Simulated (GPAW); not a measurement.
# PbF2 (Fluorocronite): dielectric function, part 2 of 2

Aim: the dielectric function of PbF2 (Fluorocronite), with and without local fields.

GPAW 26.7.0; PBE and many-body steps on it, plane waves.

So far. Step 4 (ALDA response): The static value is 3.28. Step 5 (RPA response, local-field cutoff (8×8×8 mesh, 69 bands …): The static value is 3.60.

The database entry behind the starting cell differs from later determinations by our own check (0.1 to 0.3 % short, probably kX units), so it need not match the best structure at ambient conditions.

**6. RPA response, fewer bands (8×8×8 mesh, 16 bands, screening to 50 eV, broadening 0.2 eV)**

Level of this step: linear response, RPA, on PBE, plane waves, PAW (GPAW).

The input, run.py:

```python
import json
import numpy as np
from gpaw.mpi import world
from gpaw.response.df import DielectricFunction

df = DielectricFunction('full.gpw',
    ecut=50,
    nbands=16,
    eta=0.2,
    frequencies={'type': 'nonlinear', 'domega0': 0.05, 'omega2': 10.0},
    intraband=False,
    txt='df.txt')
res = {'optical': {}, 'eels': []}
for d in 'x':
    y0, y = df.get_dielectric_function(direction=d, xc='RPA', filename=None)
    res['optical'][d] = [y0.real, y0.imag, y.real, y.imag]
res['w'] = df.get_frequencies()
for q_c in []:
    res['eels'].append(df.get_eels_spectrum(q_c=q_c, xc='RPA', filename=None))

if world.rank == 0:
    with open('result.json', 'w') as f:
        json.dump(res, f, default=lambda x: x.tolist())
```

On the command line:

```bash
$ mpirun -n 4 gpaw python run.py
```

Numbers of over 12 decimals in the logs are rounded to 6 here.

Output:

```text
Using integrator: PointIntegrator
NonLinearFrequencyDescriptor(from 0.000 to 29.124 eV, 265 points)
Nonperiodic BCs:  [False False False]
Using integrator: PointIntegrator
NonLinearFrequencyDescriptor(from 0.000 to 29.124 eV, 265 points)
Nonperiodic BCs:  [False False False]

Calculating chi0 body with:
    Ground state adapter containing:
    Number of spins: 1
    Number of kpoints: 512
    Number of irreducible kpoints: 29
    Number of completely occupied states: 14
    Number of partially occupied states: 14
    Occupied states memory: 2.953125 M / cpu

[...]
Number of spins: 1
    Number of kpoints: 512
    Number of irreducible kpoints: 29
    Number of completely occupied states: 14
    Number of partially occupied states: 14
    Occupied states memory: 2.953125 M / cpu

    Linear response parametrization:
    Number of frequency points: 265
    Planewave cutoff: 50.0
    Number of bands: 16
    Number of planewaves: 51
    Broadening (eta): 0.2
Integrating chi0 head and wings.

Symmetries of q_c:
    Direct symmetries (Uq -> q): 48
    Indirect symmetries (TUq -> q): 0
In total 48 allowed symmetries.

  [... matrices ...]
29 groups of equivalent kpoints. 94.3359375% reduction.

Integral kind: spectral function wings
```

Wall time 3.3 s (4 MPI ranks of Arm Neoverse V2, shared host); peak memory 0.61 GiB; 13 s of CPU time.

Numbers from this step:

| Quantity | Value |
| --- | --- |
| ε at zero frequency | 2.527 |
| the same without local fields | 2.714 |

**7. RPA response, scissors (8×8×8 mesh, 69 bands, screening to 50 eV, broadening 0.2 eV)**

Changes to run.py since step 6:

```diff
@@ -7,3 +7,3 @@
     ecut=50,
-    nbands=16,
+    nbands=69,
     eta=0.2,
@@ -11,2 +11,3 @@
     intraband=False,
+    eshift=0.5,
     txt='df.txt')
```

On the command line:

```bash
$ mpirun -n 4 gpaw python run.py
```

Output:

```text
Using integrator: PointIntegrator
NonLinearFrequencyDescriptor(from 0.000 to 79.160 eV, 371 points)
Nonperiodic BCs:  [False False False]
Using integrator: PointIntegrator
NonLinearFrequencyDescriptor(from 0.000 to 79.160 eV, 371 points)
Nonperiodic BCs:  [False False False]

Calculating chi0 body with:
    Ground state adapter containing:
    Number of spins: 1
    Number of kpoints: 512
    Number of irreducible kpoints: 29
    Number of completely occupied states: 14
    Number of partially occupied states: 14
    Occupied states memory: 2.953125 M / cpu

[...]
Number of spins: 1
    Number of kpoints: 512
    Number of irreducible kpoints: 29
    Number of completely occupied states: 14
    Number of partially occupied states: 14
    Occupied states memory: 2.953125 M / cpu

    Linear response parametrization:
    Number of frequency points: 371
    Planewave cutoff: 50.0
    Number of bands: 69
    Number of planewaves: 51
    Broadening (eta): 0.2
Integrating chi0 head and wings.

Symmetries of q_c:
    Direct symmetries (Uq -> q): 48
    Indirect symmetries (TUq -> q): 0
In total 48 allowed symmetries.

  [... matrices ...]
29 groups of equivalent kpoints. 94.3359375% reduction.

Integral kind: spectral function wings
```

The job ended after 5.7 s (4 MPI ranks; peak memory 1.1 GiB; 23 s of CPU time).

Numbers from this step:

```
ε at zero frequency           : 3.074
the same without local fields : 3.445
```

The static value is 3.07.

**8. RPA response, tetrahedron integration (8×8×8 mesh, 69 bands, screening to 50 eV, broadening 0.2 eV)**

Changes to run.py since step 7:

```diff
@@ -11,3 +11,3 @@
     intraband=False,
-    eshift=0.5,
+    integrationmode='tetrahedron integration',
     txt='df.txt')
```

On the command line:

```bash
$ mpirun -n 4 gpaw python run.py
```

Output:

```text
Using integrator: TetrahedronIntegrator
NonLinearFrequencyDescriptor(from 0.000 to 79.160 eV, 371 points)
Nonperiodic BCs:  [False False False]
Using integrator: TetrahedronIntegrator
NonLinearFrequencyDescriptor(from 0.000 to 79.160 eV, 371 points)
Nonperiodic BCs:  [False False False]

Calculating chi0 body with:
    Ground state adapter containing:
    Number of spins: 1
    Number of kpoints: 512
    Number of irreducible kpoints: 29
    Number of completely occupied states: 14
    Number of partially occupied states: 14
    Occupied states memory: 2.953125 M / cpu

[...]
Ground state adapter containing:
    Number of spins: 1
    Number of kpoints: 512
    Number of irreducible kpoints: 29
    Number of completely occupied states: 14
    Number of partially occupied states: 14
    Occupied states memory: 2.953125 M / cpu

    Linear response parametrization:
    Number of frequency points: 371
    Planewave cutoff: 50.0
    Number of bands: 69
    Number of planewaves: 51
    Broadening (eta): 0.2
Integrating chi0 head and wings.

Symmetries of q_c:
    Direct symmetries (Uq -> q): 48
    Indirect symmetries (TUq -> q): 0
In total 48 allowed symmetries.

  [... matrices ...]
29 groups of equivalent kpoints. 94.3359375% reduction.
```

The job ended after 6.8 s (4 MPI ranks; peak memory 1.1 GiB).

This step gave:

```yaml
eps_at_zero_frequency: 3.192
the_same_without_local_fields: 3.594
```

The static value is 3.19.

The ε₂ has structure finer than the step of the table below, so its rows give means over 2 eV, whole bins alone (the curve runs from 0 to 39.8 eV). Peaks (eV: height): xx, no local fields 5.4: 5.08, 7.8: 5.21, 9.4: 3.57, 19.6: 1.49; xx, local fields 5.6: 3.65, 7.2: 4.39, 8.0: 5.04, 9.4: 3.30, 14.4: 1.38, 19.6: 1.27, 22.4: 1.69.

RPA, broadening 0.2 eV. Table of ε₂ by photon energy; means over each step:

```csv
photon energy (eV),"xx, no local fields","xx, local fields"
2,0.0495,0.0376
4,0.552,0.330
6,3.67,2.91
8,3.99,3.64
10,2.38,2.12
12,1.19,0.796
14,0.900,0.890
16,0.813,0.693
18,1.29,1.13
20,1.06,0.962
22,0.884,1.01
24,0.336,0.335
26,0.278,0.243
28,0.295,0.249
30,0.278,0.236
32,0.393,0.314
34,0.330,0.267
36,0.342,0.303
38,0.338,0.307
```

**9. RPA response, q off the mesh (8×8×8 mesh, 69 bands, screening to 30 eV, broadening 0.2 eV)**

Changes to run.py since step 8:

```diff
@@ -6,3 +6,3 @@
 df = DielectricFunction('full.gpw',
-    ecut=50,
+    ecut=30,
     nbands=69,
@@ -11,3 +11,2 @@
     intraband=False,
-    integrationmode='tetrahedron integration',
     txt='df.txt')
@@ -18,3 +17,3 @@
 res['w'] = df.get_frequencies()
-for q_c in []:
+for q_c in [[0.137, 0, 0]]:
     res['eels'].append(df.get_eels_spectrum(q_c=q_c, xc='RPA', filename=None))
```

On the command line:

```bash
$ mpirun -n 4 gpaw python run.py
```

Output:

```text
Using integrator: PointIntegrator
NonLinearFrequencyDescriptor(from 0.000 to 79.160 eV, 371 points)
Nonperiodic BCs:  [False False False]
Using integrator: PointIntegrator
NonLinearFrequencyDescriptor(from 0.000 to 79.160 eV, 371 points)
Nonperiodic BCs:  [False False False]

Calculating chi0 body with:
    Ground state adapter containing:
    Number of spins: 1
    Number of kpoints: 512
    Number of irreducible kpoints: 29
    Number of completely occupied states: 14
    Number of partially occupied states: 14
    Occupied states memory: 2.953125 M / cpu

[...]
Number of frequency points: 371
    Planewave cutoff: 30.0
    Number of bands: 69
    Number of planewaves: 18
    Broadening (eta): 0.2
    comm.size: 4
    kncomm.size: 4
    blockcomm.size: 1

    Memory estimate of potentially large arrays:
        chi0_wGG: 1.834167 M / cpu
Integrating chi0 body.

Symmetries of q_c:
    Direct symmetries (Uq -> q): 6
    Indirect symmetries (TUq -> q): 0
In total 6 allowed symmetries.

  [... matrices ...]
120 groups of equivalent kpoints. 76.5625% reduction.

Integral kind: spectral function

--- the script ended with ---
ValueError: Requested k-point is not on the grid. Please check that your q-points of interest are commensurate with the k-point grid.
```

Wall time 15 s (4 MPI ranks); peak memory 1.1 GiB.

The run stopped with an error after 15 s.

The program's words: ValueError: Requested k-point is not on the grid. Please check that your q-points of interest are commensurate with the k-point grid.

The fault put into this input: q off the mesh.

**10. The runs together**

Times are wall times on 4 MPI ranks of Arm Neoverse V2, shared host, good to a factor of about two.

```csv
run,ε(0),without local fields,time
RPA response,3.19,3.60,26 s
ALDA response,3.28,3.60,9.1 s
"RPA response, local-field cutoff (8×8×8 mesh, 69 bands, screening to 5 eV, broadening 0.2 eV)",3.60,3.60,7.7 s
"RPA response, fewer bands (8×8×8 mesh, 16 bands, screening to 50 eV, broadening 0.2 eV)",2.53,2.71,3.3 s
"RPA response, scissors (8×8×8 mesh, 69 bands, screening to 50 eV, broadening 0.2 eV)",3.07,3.44,5.7 s
"RPA response, tetrahedron integration (8×8×8 mesh, 69 bands, screening to 50 eV, broadening 0.2 eV)",3.19,3.59,6.8 s
```

**11. Summary of results**

```yaml
rpa_response: ε(0) 3.19
alda_response: ε(0) 3.28
rpa_response_local_field_cutoff_8x8x8_mesh_69_bands_screening_to_5_ev_broadening_0p2_ev: ε(0) 3.60
rpa_response_fewer_bands_8x8x8_mesh_16_bands_screening_to_50_ev_broadening_0p2_ev: ε(0) 2.53
rpa_response_scissors_8x8x8_mesh_69_bands_screening_to_50_ev_broadening_0p2_ev: ε(0) 3.07
rpa_response_tetrahedron_integration_8x8x8_mesh_69_bands_screening_to_50_ev_broadening_0p2_ev: ε(0) 3.19
```

In the optical limit the electronic ε(0) is 3.19, against 3.60 without local fields. ALDA response: ε(0) = 3.28. RPA response, local-field cutoff (8×8×8 mesh, 69 bands, screening to 5 eV, broadening 0.2 eV): ε(0) = 3.60. RPA response, fewer bands (8×8×8 mesh, 16 bands, screening to 50 eV, broadening 0.2 eV): ε(0) = 2.53. RPA response, scissors (8×8×8 mesh, 69 bands, screening to 50 eV, broadening 0.2 eV): ε(0) = 3.07. RPA response, tetrahedron integration (8×8×8 mesh, 69 bands, screening to 50 eV, broadening 0.2 eV): ε(0) = 3.19. ε(0) converges slowly with a Γ-centred mesh, and this one is not shown settled. Unless a shift is named, the levels are those of the density functional, and only a kernel with a long-range part can bind an exciton.

[Paths, hosts, dates, memory and timing lines, banners, echoed tables and standing remarks are left out of the program output.]

[Logs are printed without paths, hosts, clocks, repeated set-up lines and the standing remarks that a program may print on its own settings, such as how far it seeks lower states.]

[Runs of the session that timed out or met a known fault of the program may be left out.]

[Hosts, paths, dates, database ids (printed as entryN), source tags and the programs' standing remarks are cut or masked in the printed files.]
